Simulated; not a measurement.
# Is ThTe (Pm-3m) stable when the ions move?

How do the phonons of ThTe change with temperature at fixed cell?

Calculated with an electronic-structure code; DFT PBE, scalar-relativistic, plane waves, norm-conserving pseudopotentials (unnamed code's own file for Th).

Report form: the programs' logs are mostly left out.

### Step 1. Starting point

It takes space group Pm-3m (No. 221, cubic). The conventional cell has a = 3.838 Å, b = 3.838 Å, c = 3.838 Å, α = 90.00°, β = 90.00°, γ = 90.00°. Nearest to Th lie 8 Te at 3.32 Å. Nearest to Te lie 8 Th at 3.32 Å. Farther neighbours and most contacts between anions are not listed.

Structure file:

```cif
data_structure
_symmetry_space_group_name_H-M 'P 1'
_symmetry_Int_Tables_number 1
_cell_length_a 3.8380
_cell_length_b 3.8380
_cell_length_c 3.8380
_cell_angle_alpha 90.000
_cell_angle_beta 90.000
_cell_angle_gamma 90.000
_cell_volume 56.53
loop_
_atom_site_label
_atom_site_type_symbol
_atom_site_fract_x
_atom_site_fract_y
_atom_site_fract_z
_atom_site_occupancy
Th1 Th 0.50000 0.50000 0.50000 1
Te2 Te 0.00000 0.00000 0.00000 1
```

### Step 2. Probe on a coarse mesh

A cheap single point shows whether the cell is a metal or an insulator and how far it is from rest; that sets the k-mesh and the occupations of what follows.

File input.yaml:

```yaml
crystal:
  lattice:
    - [3.838, 0.0, 0.0]
    - [0.0, 3.838, 0.0]
    - [0.0, 0.0, 3.838]
  atoms:
    - { symbol: Th, position: [0.5, 0.5, 0.5] }
    - { symbol: Te, position: [0.0, 0.0, 0.0] }
kpoints:
  mp_grid: { grid: [6, 6, 6] }
hamiltonian:
  xc: pbe
  pseudopotentials: { kind: nc, accuracy: standard }
scf:
  occupations: { method: gaussian, width: 0.1 }
  lower_state_search: "off"
output:
  forces: true
  stress: true
  eigenvalues: true
```

Run with:

```
$ dft run input.yaml --threads 18 --pin off --max-ram 92160MiB --backend cuda --events-out ev --progress --plain --runs-dir out --max-vram 78GiB
```

It took 0.82 s on 1 × NVIDIA GB200 with 18 threads of Arm Neoverse V2, shared host; peak memory 1 GiB.

Numbers from this step:

| Property | Result |
| --- | --- |
| pressure | 0.7007 GPa |
| volume per atom | 28.27 Å³/atom |
| gap on the k-mesh | 0 eV |

The start is under 0.70 GPa at this level and looks like a metal on this mesh.

### Step 3. Single point at the given cell, occupations Gaussian, smearing width 0.1 eV

The cell is kept at the size of the database entry and symmetry fixes every atom, so there is nothing to relax; the run only refines mesh or occupations.

input.yaml, as its differences from that of step 2:

```diff
@@ -9,3 +9,3 @@
 kpoints:
-  mp_grid: { grid: [6, 6, 6] }
+  mp_grid: { grid: [12, 12, 12] }
 hamiltonian:
```

The mesh is denser.

Wall time 1.1 s (1 × NVIDIA GB200 with 18 threads); peak memory 0.97 GiB; 2.4 s of CPU time.

This step gave:

| Property | Result |
| --- | --- |
| pressure | 1.163 GPa |

The static pressure at this volume is 1.2 GPa, so this functional's own equilibrium cell is larger.

### Step 4. Single point at the given cell, occupations Methfessel-Paxton, smearing width 0.2 eV

input.yaml, as its differences from that of step 3:

```diff
@@ -14,3 +14,3 @@
 scf:
-  occupations: { method: gaussian, width: 0.1 }
+  occupations: { method: methfessel_paxton, width: 0.2 }
   lower_state_search: "off"
```

It took 1.1 s on 1 × NVIDIA GB200 with 18 threads; peak memory 1 GiB.

This step gave:

- pressure: 1.139 GPa

The static pressure at this volume is 1.1 GPa, so this functional's own equilibrium cell is larger.

### Step 5. Sampling the crystal at temperature

Displacements are drawn from a Gaussian whose width depends on temperature, the forces on them update the Gaussian until it is self-consistent, and the free energy's curvature decides stability.

input.yaml, the sections that differ from step 4:

```yaml
kpoints:
  mp_grid: { grid: [10, 10, 10] }
output:
  stress: true
  eigenvalues: true
phonons:
  method: fd
  supercell: [2, 2, 2]
  temperatures: { t_max: 400, t_step: 50 }
  qpath:
    path:
      - [[0.0, 0.0, 0.0], [0.0, 0.5, 0.0], [0.5, 0.5, 0.0], [0.0, 0.0, 0.0], [0.5, 0.5, 0.5], [0.0, 0.5, 0.0]]
      - [[0.5, 0.5, 0.0], [0.5, 0.5, 0.5]]
    npoints: 10
  self_consistent:
    temperatures: [0.0, 100.0, 300.0, 800.0]
    max_frames: 128
    max_frequency_error: 2.0
  dielectric: false
  interpolated_qmesh: [11, 11, 11]
# crystal, hamiltonian, scf: as in step 4
```

The job ended after 7.2 min (1 × NVIDIA GB200 with 18 threads; peak memory 2.7 GiB).

Numbers from this step:

```
point group                     : m-3m
frames solved                   : 40
pressure of the lattice at rest : 0.9046 GPa
```

0 K; each column in its own order of rank; one wavevector of each set of like ones; translations left out; no LO-TO term. Modes at 0K, by row:

| q1 | q2 | q3 | rank | harmonic (cm⁻¹) | gaussian (cm⁻¹) | gaussian error (cm⁻¹) | hessian (cm⁻¹) | hessian error (cm⁻¹) | path integral (cm⁻¹) | path integral error (cm⁻¹) |
| --- | --- | --- | --- | --- | --- | --- | --- | --- | --- | --- |
| 0 | 0 | 0 | 1 | 118.5 | 119.2 | 0 | 119 | 0 | 119 | 0.2 |
| 0 | 0 | 0 | 2 | 118.5 | 119.2 | 0 | 119 | 0 | 119 | 0.2 |
| 0 | 0 | 0 | 3 | 118.5 | 119.2 | 0 | 119 | 0 | 119 | 0.2 |
| 0 | 0 | 0.5 | 1 | 75.6 | 75.9 | 0 | 75.6 | 0 | 75.6 | 0.1 |
| 0 | 0 | 0.5 | 2 | 75.6 | 75.9 | 0 | 75.6 | 0 | 75.6 | 0.1 |
| 0 | 0 | 0.5 | 3 | 103.3 | 103.7 | 0 | 103.5 | 0 | 103.5 | 0.1 |
| 0 | 0 | 0.5 | 4 | 103.3 | 103.7 | 0 | 103.5 | 0 | 103.5 | 0.1 |
| 0 | 0 | 0.5 | 5 | 113.7 | 114 | 0 | 113.9 | 0 | 113.8 | 0.1 |
| 0 | 0 | 0.5 | 6 | 124.8 | 125.3 | 0 | 125.1 | 0 | 125.1 | 0.1 |
| 0 | 0.5 | 0.5 | 1 | 87.1 | 87 | 0 | 87 | 0 | 87 | 0 |
| 0 | 0.5 | 0.5 | 2 | 87.1 | 87 | 0 | 87 | 0 | 87 | 0 |
| 0 | 0.5 | 0.5 | 3 | 88.1 | 88.2 | 0 | 88.1 | 0 | 88.1 | 0.1 |
| 0 | 0.5 | 0.5 | 4 | 100.3 | 100.7 | 0 | 100.6 | 0 | 100.5 | 0.1 |
| 0 | 0.5 | 0.5 | 5 | 126.4 | 127.3 | 0 | 127.1 | 0 | 127.1 | 0.1 |
| 0 | 0.5 | 0.5 | 6 | 126.4 | 127.3 | 0 | 127.1 | 0 | 127.1 | 0.1 |
| 0.5 | 0.5 | 0.5 | 1 | 105.5 | 105.8 | 0 | 105.7 | 0 | 105.7 | 0.1 |
| 0.5 | 0.5 | 0.5 | 2 | 105.5 | 105.8 | 0 | 105.7 | 0 | 105.7 | 0.1 |
| 0.5 | 0.5 | 0.5 | 3 | 105.5 | 105.8 | 0 | 105.7 | 0 | 105.7 | 0.1 |
| 0.5 | 0.5 | 0.5 | 4 | 124.1 | 124.6 | 0 | 124.5 | 0 | 124.5 | 0.1 |
| 0.5 | 0.5 | 0.5 | 5 | 124.1 | 124.6 | 0 | 124.5 | 0 | 124.5 | 0.1 |
| 0.5 | 0.5 | 0.5 | 6 | 124.1 | 124.6 | 0 | 124.5 | 0 | 124.5 | 0.1 |

100 K; each column in its own order of rank; one wavevector of each set of like ones; translations left out; no LO-TO term. Modes at 100K, by row:

| q1 | q2 | q3 | rank | harmonic (cm⁻¹) | gaussian (cm⁻¹) | gaussian error (cm⁻¹) | hessian (cm⁻¹) | hessian error (cm⁻¹) | path integral (cm⁻¹) | path integral error (cm⁻¹) |
| --- | --- | --- | --- | --- | --- | --- | --- | --- | --- | --- |
| 0 | 0 | 0 | 1 | 118.5 | 119.6 | 0 | 119 | 0 | 119 | 0.1 |
| 0 | 0 | 0 | 2 | 118.5 | 119.6 | 0 | 119 | 0 | 119 | 0.1 |
| 0 | 0 | 0 | 3 | 118.5 | 119.6 | 0 | 119 | 0 | 119 | 0.1 |
| 0 | 0 | 0.5 | 1 | 75.6 | 76 | 0 | 75.4 | 0 | 75.4 | 0 |
| 0 | 0 | 0.5 | 2 | 75.6 | 76 | 0 | 75.4 | 0 | 75.4 | 0 |
| 0 | 0 | 0.5 | 3 | 103.3 | 103.9 | 0 | 103.2 | 0 | 103.2 | 0.1 |
| 0 | 0 | 0.5 | 4 | 103.3 | 103.9 | 0 | 103.2 | 0 | 103.2 | 0.1 |
| 0 | 0 | 0.5 | 5 | 113.7 | 114.1 | 0.1 | 113.8 | 0.1 | 113.8 | 0.1 |
| 0 | 0 | 0.5 | 6 | 124.8 | 125.5 | 0.1 | 125 | 0.1 | 125.1 | 0.1 |
| 0 | 0.5 | 0.5 | 1 | 87.1 | 87 | 0 | 87 | 0 | 87 | 0 |
| 0 | 0.5 | 0.5 | 2 | 87.1 | 87 | 0 | 87 | 0 | 87 | 0 |
| 0 | 0.5 | 0.5 | 3 | 88.1 | 88.3 | 0 | 87.8 | 0 | 87.9 | 0.1 |
| 0 | 0.5 | 0.5 | 4 | 100.3 | 101 | 0 | 100.5 | 0 | 100.5 | 0.1 |
| 0 | 0.5 | 0.5 | 5 | 126.4 | 127.8 | 0 | 127.3 | 0 | 127.3 | 0.1 |
| 0 | 0.5 | 0.5 | 6 | 126.4 | 127.8 | 0 | 127.3 | 0 | 127.3 | 0.1 |
| 0.5 | 0.5 | 0.5 | 1 | 105.5 | 106 | 0 | 105.7 | 0 | 105.6 | 0.1 |
| 0.5 | 0.5 | 0.5 | 2 | 105.5 | 106 | 0 | 105.7 | 0 | 105.6 | 0.1 |
| 0.5 | 0.5 | 0.5 | 3 | 105.5 | 106 | 0 | 105.7 | 0 | 105.6 | 0.1 |
| 0.5 | 0.5 | 0.5 | 4 | 124.1 | 124.9 | 0 | 124.3 | 0 | 124.3 | 0.1 |
| 0.5 | 0.5 | 0.5 | 5 | 124.1 | 124.9 | 0 | 124.3 | 0 | 124.3 | 0.1 |
| 0.5 | 0.5 | 0.5 | 6 | 124.1 | 124.9 | 0 | 124.3 | 0 | 124.3 | 0.1 |

300 K; each column in its own order of rank; one wavevector of each set of like ones; translations left out; no LO-TO term. Modes at 300K, by row:

| q1 | q2 | q3 | rank | harmonic (cm⁻¹) | gaussian (cm⁻¹) | gaussian error (cm⁻¹) | hessian (cm⁻¹) | hessian error (cm⁻¹) | path integral (cm⁻¹) | path integral error (cm⁻¹) |
| --- | --- | --- | --- | --- | --- | --- | --- | --- | --- | --- |
| 0 | 0 | 0 | 1 | 118.5 | 121.3 | 0 | 119.7 | 0 | 119.6 | 0.2 |
| 0 | 0 | 0 | 2 | 118.5 | 121.3 | 0 | 119.7 | 0 | 119.6 | 0.2 |
| 0 | 0 | 0 | 3 | 118.5 | 121.3 | 0 | 119.7 | 0 | 119.6 | 0.2 |
| 0 | 0 | 0.5 | 1 | 75.6 | 76.5 | 0 | 74.8 | 0.1 | 74.7 | 0.1 |
| 0 | 0 | 0.5 | 2 | 75.6 | 76.5 | 0 | 74.8 | 0.1 | 74.7 | 0.1 |
| 0 | 0 | 0.5 | 3 | 103.3 | 104.9 | 0.1 | 103 | 0.1 | 102.9 | 0.1 |
| 0 | 0 | 0.5 | 4 | 103.3 | 104.9 | 0.1 | 103 | 0.1 | 102.9 | 0.1 |
| 0 | 0 | 0.5 | 5 | 113.7 | 114.8 | 0.2 | 114 | 0.2 | 113.9 | 0.2 |
| 0 | 0 | 0.5 | 6 | 124.8 | 126.8 | 0.1 | 125.3 | 0.1 | 125 | 0.2 |
| 0 | 0.5 | 0.5 | 1 | 87.1 | 86.8 | 0 | 86.8 | 0 | 86.8 | 0 |
| 0 | 0.5 | 0.5 | 2 | 87.1 | 86.8 | 0 | 86.8 | 0 | 86.8 | 0 |
| 0 | 0.5 | 0.5 | 3 | 88.1 | 88.4 | 0.1 | 87.1 | 0.1 | 86.9 | 0.2 |
| 0 | 0.5 | 0.5 | 4 | 100.3 | 102 | 0 | 100.7 | 0 | 100.7 | 0.2 |
| 0 | 0.5 | 0.5 | 5 | 126.4 | 129.8 | 0 | 128.4 | 0 | 128.2 | 0.2 |
| 0 | 0.5 | 0.5 | 6 | 126.4 | 129.8 | 0 | 128.4 | 0 | 128.2 | 0.2 |
| 0.5 | 0.5 | 0.5 | 1 | 105.5 | 106.9 | 0.1 | 105.9 | 0.1 | 105.7 | 0.2 |
| 0.5 | 0.5 | 0.5 | 2 | 105.5 | 106.9 | 0.1 | 105.9 | 0.1 | 105.7 | 0.2 |
| 0.5 | 0.5 | 0.5 | 3 | 105.5 | 106.9 | 0.1 | 105.9 | 0.1 | 105.7 | 0.2 |
| 0.5 | 0.5 | 0.5 | 4 | 124.1 | 126 | 0.1 | 124.4 | 0.1 | 124.2 | 0.1 |
| 0.5 | 0.5 | 0.5 | 5 | 124.1 | 126 | 0.1 | 124.4 | 0.1 | 124.2 | 0.1 |
| 0.5 | 0.5 | 0.5 | 6 | 124.1 | 126 | 0.1 | 124.4 | 0.1 | 124.2 | 0.1 |

800 K; each column in its own order of rank; one wavevector of each set of like ones; translations left out; no LO-TO term. Modes at 800K, by row:

| q1 | q2 | q3 | rank | harmonic (cm⁻¹) | gaussian (cm⁻¹) | gaussian error (cm⁻¹) | hessian (cm⁻¹) | hessian error (cm⁻¹) | path integral (cm⁻¹) | path integral error (cm⁻¹) |
| --- | --- | --- | --- | --- | --- | --- | --- | --- | --- | --- |
| 0 | 0 | 0 | 1 | 118.5 | 125 | 0.2 | 121 | 0.2 | 120.8 | 0.3 |
| 0 | 0 | 0 | 2 | 118.5 | 125 | 0.2 | 121 | 0.2 | 120.8 | 0.3 |
| 0 | 0 | 0 | 3 | 118.5 | 125 | 0.2 | 121 | 0.2 | 120.8 | 0.3 |
| 0 | 0 | 0.5 | 1 | 75.6 | 78 | 0.1 | 73.8 | 0.2 | 73.6 | 0.2 |
| 0 | 0 | 0.5 | 2 | 75.6 | 78 | 0.1 | 73.8 | 0.2 | 73.6 | 0.2 |
| 0 | 0 | 0.5 | 3 | 103.3 | 107.2 | 0.1 | 102.5 | 0.1 | 102.5 | 0.3 |
| 0 | 0 | 0.5 | 4 | 103.3 | 107.2 | 0.1 | 102.5 | 0.1 | 102.5 | 0.3 |
| 0 | 0 | 0.5 | 5 | 113.7 | 116 | 0.2 | 114.1 | 0.2 | 114 | 0.2 |
| 0 | 0 | 0.5 | 6 | 124.8 | 129.6 | 0.1 | 126 | 0.1 | 125.9 | 0.2 |
| 0 | 0.5 | 0.5 | 1 | 87.1 | 86.4 | 0.2 | 85.6 | 0.2 | 85.4 | 0.2 |
| 0 | 0.5 | 0.5 | 2 | 87.1 | 86.4 | 0.2 | 86.4 | 0.2 | 86.3 | 0.2 |
| 0 | 0.5 | 0.5 | 3 | 88.1 | 88.7 | 0.2 | 86.4 | 0.2 | 86.3 | 0.2 |
| 0 | 0.5 | 0.5 | 4 | 100.3 | 104.6 | 0.3 | 101.1 | 0.4 | 101 | 0.4 |
| 0 | 0.5 | 0.5 | 5 | 126.4 | 134.5 | 0.1 | 131.2 | 0.1 | 131.2 | 0.2 |
| 0 | 0.5 | 0.5 | 6 | 126.4 | 134.5 | 0.1 | 131.2 | 0.1 | 131.2 | 0.2 |
| 0.5 | 0.5 | 0.5 | 1 | 105.5 | 108.9 | 0.4 | 106.3 | 0.4 | 106.3 | 0.5 |
| 0.5 | 0.5 | 0.5 | 2 | 105.5 | 108.9 | 0.4 | 106.3 | 0.4 | 106.3 | 0.5 |
| 0.5 | 0.5 | 0.5 | 3 | 105.5 | 108.9 | 0.4 | 106.3 | 0.4 | 106.3 | 0.5 |
| 0.5 | 0.5 | 0.5 | 4 | 124.1 | 128.7 | 0.3 | 124.7 | 0.4 | 124.2 | 0.4 |
| 0.5 | 0.5 | 0.5 | 5 | 124.1 | 128.7 | 0.3 | 124.7 | 0.4 | 124.2 | 0.4 |
| 0.5 | 0.5 | 0.5 | 6 | 124.1 | 128.7 | 0.3 | 124.7 | 0.4 | 124.2 | 0.4 |

By temperature, by row:

| T (K) | verdict | pressure (GPa) | error (GPa) | vibrational free energy (eV/cell) | entropy (J/mol-cell/K) | free energy beyond the Gaussian (eV/cell) | mean-square displacement of the first Th, sum over three axes, rings (Å²) | rings doubtful |
| --- | --- | --- | --- | --- | --- | --- | --- | --- |
| 0 | stable | 1.123 | 0.004 | 0.0372 | 0 | -1.20e-5 | 0.00217 | false |
| 100 | stable | 1.239 | 0.0085 | 0.02197 | 37.25 | -8.28e-5 | 0.003835 | false |
| 300 | stable | 1.759 | 0.011 | -0.116 | 87.89 | -5.91e-4 | 0.01032 | false |
| 800 | stable | 3.056 | 0.017 | -0.7147 | 135.5 | -0.00405 | 0.02775 | false |

The lowest frequency on the supercell's wavevectors (translations apart) by temperature:

| temperature (K) | harmonic (cm⁻¹) | gaussian (cm⁻¹) | hessian (cm⁻¹) | path integral (cm⁻¹) |
| --- | --- | --- | --- | --- |
| 0 | 75.6 | 75.9 | 75.6 | 75.6 |
| 100 | 75.6 | 76.0 | 75.4 | 75.4 |
| 300 | 75.6 | 76.5 | 74.8 | 74.7 |
| 800 | 75.6 | 78.0 | 73.8 | 73.6 |

Free-energy Hessian at 800 K, interpolated by phonopy, no LO-TO term. The phonon branches at the labelled points (cm⁻¹):

| point | branch 1 | branch 2 | branch 3 | branch 4 | branch 5 | branch 6 |
| --- | --- | --- | --- | --- | --- | --- |
| Γ | 0 | 0 | 0 | 121 | 121 | 121 |
| halfway | 47 | 47 | 75 | 115 | 115 | 127 |
| X | 74 | 74 | 102 | 102 | 114 | 126 |
| halfway | 80 | 82 | 94 | 102 | 124 | 127 |
| M | 86 | 86 | 86 | 101 | 131 | 131 |
| halfway | 62 | 66 | 91 | 110 | 113 | 129 |
| Γ | 0 | 0 | 0 | 121 | 121 | 121 |
| halfway | 78 | 78 | 92 | 112 | 123 | 123 |
| R | 106 | 106 | 106 | 125 | 125 | 125 |
| halfway | 85 | 93 | 93 | 112 | 124 | 128 |
| X | 74 | 74 | 102 | 102 | 114 | 126 |
| jump to M | 86 | 86 | 86 | 101 | 131 | 131 |
| halfway | 96 | 96 | 96 | 114 | 129 | 129 |
| R | 106 | 106 | 106 | 125 | 125 | 125 |

On this path the spectrum ends at 131 cm⁻¹ (at M). No branch goes imaginary on this path.

### Step 6. Results

| Item | Value |
| --- | --- |
| 0 K | stable; softest mode 75.6 cm⁻¹ (harmonic 75.6); pressure 1.12 GPa |
| 100 K | stable; softest mode 75.4 cm⁻¹ (harmonic 75.6); pressure 1.24 GPa |
| 300 K | stable; softest mode 74.8 cm⁻¹ (harmonic 75.6); pressure 1.76 GPa |
| 800 K | stable; softest mode 73.8 cm⁻¹ (harmonic 75.6); pressure 3.06 GPa |

At fixed cell ThTe is judged stable at 0 K, stable at 100 K, stable at 300 K and stable at 800 K. The crystal is harmonically stable on these wavevectors; at fixed cell its lowest frequency is 75.6 cm⁻¹ in the harmonic picture and 73.8 cm⁻¹ from the free energy at 800 K. The free-energy curvature lies below the Gaussian's frequency because the cubic (bubble) term lowers it; of these two only the curvature can turn negative. At 800 K the largest relative shift among harmonically stable modes above 20 cm⁻¹ that exceeds three times its error is at q = (0, 0.5, 0.5): 126 cm⁻¹ becomes 131 ± 0.1 cm⁻¹, matching modes by rank. The pressure column includes 0.90 GPa of the lattice at rest on the supercell's coarser k-mesh; in the Gaussian the ions' motion adds +2.15 GPa at 800 K, from the supercell's own modes alone. The path-integral figures under 0 K were sampled at 3.3 K. The cell is held fixed, the 16-atom supercell samples only its own wavevectors, and linewidths are not included; the verdicts are statistical. The series or run stands on the volume of the database entry, not on this functional's own equilibrium cell.

[Logs are printed without paths, hosts, clocks, repeated set-up lines and the standing remarks that a program may print on its own settings, such as how far it seeks lower states.]

[Hosts, paths, dates, database ids (printed as entryN), source tags and the programs' standing remarks are cut or masked in the printed files.]

[A step with changed settings may run another functional than the one named; its input shows which.]
